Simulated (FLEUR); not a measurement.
# Pr2SeO2: parallel and opposed starts, part 3 of 3

Does Pr2SeO2 prefer parallel or opposed moments?

FLEUR MaX-R8.1; PBE with U = 4.8 eV on Pr f; all-electron FLAPW, Dirac cores, scalar-relativistic bands. The settings are cheaper than careful work needs.

So far. Step 3 (Run 2 (antiferro +-)): It lies 0.299 meV a seeded atom under the first start, and its largest moment is 2.01 μB against 2.01 μB. Step 4 (An attempt with other settings): valenceElectrons must match the valence configurations of all atoms.

### 6. Spin–orbit coupling, moments along [001]

Level of this step: PBE with U = 4.8 eV on Pr f; all-electron FLAPW, Dirac cores, scalar-relativistic bands with spin-orbit coupling (FLEUR).

Spin–orbit coupling ties the spins to the lattice and lets orbital moments form.

A new self-consistent run of the start antiferro +-, with the moments along z. Here n_mmp_mat seeds f states of whole m by Hund's three rules.

Input file inp.xml:

```
<?xml version="1.0" encoding="UTF-8" standalone="no"?>
<fleurInput fleurInputVersion="0.39">
   <comment>
      Pr2SeO2
   </comment>
   <calculationSetup>
      <cutoffs Kmax="3.9" Gmax="11.7" GmaxXC="11.7" numbands="154"/>
      <scfLoop itmax="130" minDistance="0.0001" maxIterBroyd="15" imix="Anderson" alpha="0.05" precondParam="0.0" spinf="2.0" sdNocoIR="T"/>
      <coreElectrons ctail="T" frcor="F" kcrel="0" coretail_lmax="0"/>
      <xcFunctional name="pbe" relativisticCorrections="F"/>
      <magnetism jspins="2"/>
      <soc l_soc="T" theta="0.0" phi="0.0" spav="F"/>
      <expertModes spex="0" secvar="F"/>
      <geometryOptimization l_f="F" forcealpha="1.0" forcemix="BFGS" epsdisp="0.00001" epsforce="0.00001"/>
      <ldaU l_linMix="F" mixParam="0.05" spinf="1.0"/>
   </calculationSetup>
   <cell>
      <bzIntegration valenceElectrons="54.0" mode="hist" fermiSmearingEnergy="0.01469973">
         <kPointListSelection listName="default-1"/>
         <xi:include xmlns:xi="http://www.w3.org/2001/XInclude" href="kpts.xml"> </xi:include>
      </bzIntegration>
      <xi:include xmlns:xi="http://www.w3.org/2001/XInclude" href="sym.xml"> </xi:include>
      <bulkLattice scale="1.0">
         <bravaisMatrix>
            <row-1>    7.5759120335591943     0.0000000000000000     0.0000000000000000</row-1>
            <row-2>   -3.7879560167607003     6.5609322779001236     0.0000000000000000</row-2>
            <row-3>    0.0000000000000000     0.0000000000000000    13.2866643820625985</row-3>
         </bravaisMatrix>
      </bulkLattice>
   </cell>
   <atomSpecies>
      <species name="Praseodymi2.001" element="Pr" atomicNumber="59">
         <mtSphere radius="2.73" gridPoints="903" logIncrement="0.015"/>
         <atomicCutoffs lmax="12" lnonsphr="8"/>
         <electronConfig flipSpins="F">
            <coreConfig>(1s1/2) (2s1/2) (2p1/2) (2p3/2) (3s1/2) (3p1/2) (3p3/2) (4s1/2) (3d3/2) (3d5/2) (4p1/2) (4p3/2) (4d3/2) (4d5/2)</coreConfig>
            <valenceConfig>(5s1/2) (5p1/2) (5p3/2) (6s1/2) (4f5/2) (4f7/2)</valenceConfig>
            <stateOccupation state="(4f5/2)" spinUp="0.7862142857143" spinDown="0.4995"/>
            <stateOccupation state="(4f7/2)" spinUp="1.7142857142857" spinDown="0.0"/>
         </electronConfig>
         <energyParameters s="6" p="6" d="5" f="4"/>
         <ldaU l="3" U="4.8" J="0.0" l_amf="F"/>
         <lo type="SCLO" l="0" n="5" eDeriv="0"/>
         <lo type="SCLO" l="1" n="5" eDeriv="0"/>
      </species>
      <species name="Praseodymi-2.001" element="Pr" atomicNumber="59">
         <mtSphere radius="2.73" gridPoints="903" logIncrement="0.015"/>
         <atomicCutoffs lmax="12" lnonsphr="8"/>
         <electronConfig flipSpins="F">
            <coreConfig>(1s1/2) (2s1/2) (2p1/2) (2p3/2) (3s1/2) (3p1/2) (3p3/2) (4s1/2) (3d3/2) (3d5/2) (4p1/2) (4p3/2) (4d3/2) (4d5/2)</coreConfig>
            <valenceConfig>(5s1/2) (5p1/2) (5p3/2) (6s1/2) (4f5/2) (4f7/2)</valenceConfig>
            <stateOccupation state="(4f5/2)" spinUp="0.4995" spinDown="0.7862142857143"/>
            <stateOccupation state="(4f7/2)" spinUp="0.0" spinDown="1.7142857142857"/>
         </electronConfig>
         <energyParameters s="6" p="6" d="5" f="4"/>
         <ldaU l="3" U="4.8" J="0.0" l_amf="F"/>
         <lo type="SCLO" l="0" n="5" eDeriv="0"/>
         <lo type="SCLO" l="1" n="5" eDeriv="0"/>
      </species>
      <species name="Selenium (Se)" element="Se" atomicNumber="34">
         <mtSphere radius="2.8" gridPoints="925" logIncrement="0.014"/>
         <atomicCutoffs lmax="12" lnonsphr="8"/>
         <electronConfig flipSpins="F">
            <coreConfig>(1s1/2) (2s1/2) (2p1/2) (2p3/2) (3s1/2) (3p1/2) (3p3/2)</coreConfig>
            <valenceConfig>(4s1/2) (3d3/2) (3d5/2) (4p1/2) (4p3/2)</valenceConfig>
            <stateOccupation state="(4p1/2)" spinUp="0.666667" spinDown="0.666667"/>
            <stateOccupation state="(4p3/2)" spinUp="1.333333" spinDown="1.333333"/>
         </electronConfig>
         <energyParameters s="4" p="4" d="3" f="4"/>
      </species>
      <species name="Oxygen (O)" element="O" atomicNumber="8">
         <mtSphere radius="1.54" gridPoints="509" logIncrement="0.021"/>
         <atomicCutoffs lmax="12" lnonsphr="8"/>
         <electronConfig flipSpins="F">
            <coreConfig>(1s1/2)</coreConfig>
            <valenceConfig>(2s1/2) (2p1/2) (2p3/2)</valenceConfig>
            <stateOccupation state="(2p1/2)" spinUp="0.666667" spinDown="0.666667"/>
            <stateOccupation state="(2p3/2)" spinUp="1.333333" spinDown="1.333333"/>
         </electronConfig>
         <energyParameters s="2" p="2" d="3" f="4"/>
      </species>
   </atomSpecies>
   <atomGroups>
      <atomGroup species="Praseodymi2.001">
         <relPos label="                   1">1.000/3.000 -1.000/3.000 .2900000000</relPos>
         <force calculate="T" relaxXYZ="TTT"/>
      </atomGroup>
      <atomGroup species="Praseodymi-2.001">
         <relPos label="                   2">-1.000/3.000 1.000/3.000 -.2900000000</relPos>
         <force calculate="T" relaxXYZ="TTT"/>
      </atomGroup>
      <atomGroup species="Selenium (Se)">
         <relPos label="                   3">.0000000000 .0000000000 .0000000000</relPos>
         <force calculate="T" relaxXYZ="TTT"/>
      </atomGroup>
      <atomGroup species="Oxygen (O)">
         <relPos label="                   4">1.000/3.000 -1.000/3.000 -.3800000000</relPos>
         <force calculate="T" relaxXYZ="TTT"/>
      </atomGroup>
      <atomGroup species="Oxygen (O)">
         <relPos label="                   5">-1.000/3.000 1.000/3.000 .3800000000</relPos>
         <force calculate="T" relaxXYZ="TTT"/>
      </atomGroup>
   </atomGroups>
   <output dos="F" band="F" slice="F">
      <bandDOS minEnergy="-.5*Htr" maxEnergy="0.5*Htr" sigma="0.015" storeEVData="T"/>
      <plotting iplot="0" polar="F">
         <plot TwoD="T" vec1="  1.0  0.0  0.0" vec2="  0.0  1.0  0.0" vec3="  0.0  0.0  1.0" zero="  0.0  0.0  0.0" file="plot"/>
      </plotting>
      <moessbauerParams electricFieldGradient="F" isomerShift="F" coreHyperfine="F" valenceHyperfine="F"/>
   </output>
</fleurInput>
```

Input file crystal.txt:

```
Pr2SeO2
&input film=F cartesian=F /
4.00900000002  0.00000000000  0.00000000000
-2.00450000000  3.47189584379  0.00000000000
0.00000000000  0.00000000000  7.03100000000
1.8897261246
1.0 1.0 1.0

5
59 0.33333333333  0.66666666667  0.29000000000 : 2.001
59 0.66666666667  0.33333333333  0.71000000000 : -2.001
34 0.00000000000  0.00000000000  0.00000000000
8 0.33333333333  0.66666666667  0.62000000000
8 0.66666666667  0.33333333333  0.38000000000

&soc 0.0000000 0.0000000 /
&kpt div1=6 div2=6 div3=6 gamma=T /
```

Command:

```
$ OMP_NUM_THREADS=1 inpgen -f crystal.txt > inpgen.log  # inp.xml is then edited as shown
$ OMP_NUM_THREADS=1 mpirun -n 4 fleur_MPI > fleur.log
```

The log of the run:

```text
[banner, memory and clock lines left out]
Welcome to FLEUR        (www.flapw.de)
      MaX-Release 8.1          (www.max-centre.eu)

 ========== k-point set info ==========
 Selected k-point list: default-1
 k-point list type: mesh
 6 x 6 x 6
 Number of k points: 84

 [... set-up left out ...]
 Iteration:     1   Distance:      36.20233101 me/bohr^3
 Iteration:     2   Distance:      27.74918207 me/bohr^3
 Iteration:     3   Distance:      18.00792208 me/bohr^3
 Iteration:     4   Distance:      13.13497496 me/bohr^3
 Iteration:     5   Distance:       7.82673249 me/bohr^3
 Iteration:     6   Distance:       2.20526250 me/bohr^3
 Iteration:     7   Distance:       2.33786699 me/bohr^3
 Iteration:     8   Distance:       1.08299486 me/bohr^3
[... lines left out ...]
 Iteration:    20   Distance:       0.23311153 me/bohr^3
 Iteration:    21   Distance:       0.14296963 me/bohr^3
 Iteration:    22   Distance:       0.12700581 me/bohr^3
 Iteration:    23   Distance:       0.07807036 me/bohr^3
 Iteration:    24   Distance:       0.10713983 me/bohr^3
 Iteration:    25   Distance:       0.10828435 me/bohr^3

--- out.xml (last complete iteration) ---
<iteration numberForCurrentRun="   25" overallNumber="   25">
         [... left out ...]
         <bandgap value="2.2735859210" units="eV"/>
         <sumValenceSingleParticleEnergies value="-17.4381623214" units="Htr"/>
         <FermiEnergy value="0.3525208935" units="Htr"/>
         [... left out ...]
         <magneticMomentsInMTSpheres units="muBohr">
            <globalMagMoment atomType="1" vec="0.00000   0.00000   2.00277"/>
            <globalMagMoment atomType="2" vec="0.00000   0.00000  -2.00312"/>
            <globalMagMoment atomType="3" vec="0.00000   0.00000   0.00000"/>
            <globalMagMoment atomType="4" vec="0.00000   0.00000   0.01143"/>
            <globalMagMoment atomType="5" vec="0.00000   0.00000  -0.01143"/>
         </magneticMomentsInMTSpheres>
         <orbitalMomentsInMTSpheres units="muBohr">
            <globalMagMoment atomType="1" vec="0.00000   0.00000  -4.75913"/>
            <globalMagMoment atomType="2" vec="0.00000   0.00000   4.75950"/>
            <globalMagMoment atomType="3" vec="0.00000   0.00000   0.00000"/>
            <globalMagMoment atomType="4" vec="0.00000   0.00000  -0.00217"/>
            <globalMagMoment atomType="5" vec="0.00000   0.00000   0.00216"/>
         </orbitalMomentsInMTSpheres>
         [... left out ...]
         <totalEnergy value="   -21066.6022029938" units="Htr">
            <sumOfEigenvalues value="   -12874.8882654429">
               <coreElectrons value="-12857.4501031216"/>
               <valenceElectrons value="-17.4381623214"/>
            </sumOfEigenvalues>
         [... left out ...]
            <freeEnergy value="-21066.6173715915"/>
            <extrapolationTo0K value="-21066.6097872926"/>
         </totalEnergy>
         [... left out ...]
         <ldaUDensityMatrixConvergence>
            <distance spin="1" distance="0.009137"/>
            <distance spin="2" distance="0.009132"/>
         </ldaUDensityMatrixConvergence>
         <densityConvergence units="me/bohr^3">
            <chargeDensity spin="1" distance="0.0637679886"/>
            <chargeDensity spin="2" distance="0.0658186339"/>
            <overallChargeDensity distance="0.1082843533"/>
            <spinDensity distance="0.0712137396"/>
         </densityConvergence>
      </iteration>
```

The job ended after 18 min (4 MPI ranks of Arm Neoverse V2, shared host; peak memory 1.2 GiB).

The run was cut off at its time limit.

After 25 cycles the density distance stands at 0.11 me/bohr³, above the threshold of 0.0001.

### 7. Summary of results

* lowest state found: antiferromagnetic (typed antiferro +-)
* largest site spin moment: 2.01 μB
* next finished state: ferromagnetic, 0.299 meV a seeded atom higher

**Reading.** The lowest state found is antiferromagnetic, reached from the start antiferro +-, with moments up to 2.01 μB. The two lowest states lie so close that the mesh, the functional or spin–orbit coupling could swap them. The self-consistent run with spin–orbit coupling gave no result. This is the lowest of 2 finished starts, no proof of the ground state. Open f shells have many stationary orbital fillings, so the state need not be the lowest, and spin-only moments miss the orbital part.

[Logs and program files are shortened in this print: banners, set-up blocks, solver, clock and traceback lines can be left out without a mark of their own.]

[Logs are printed without paths, hosts, clocks, repeated set-up lines and the standing remarks that a program may print on its own settings, such as how far it seeks lower states.]

[Hosts, paths, dates, database ids (printed as entryN), source tags and the programs' standing remarks are cut or masked in the printed files.]

[Where a cell is said to come from a database of computed structures, the database is the Materials Project.]
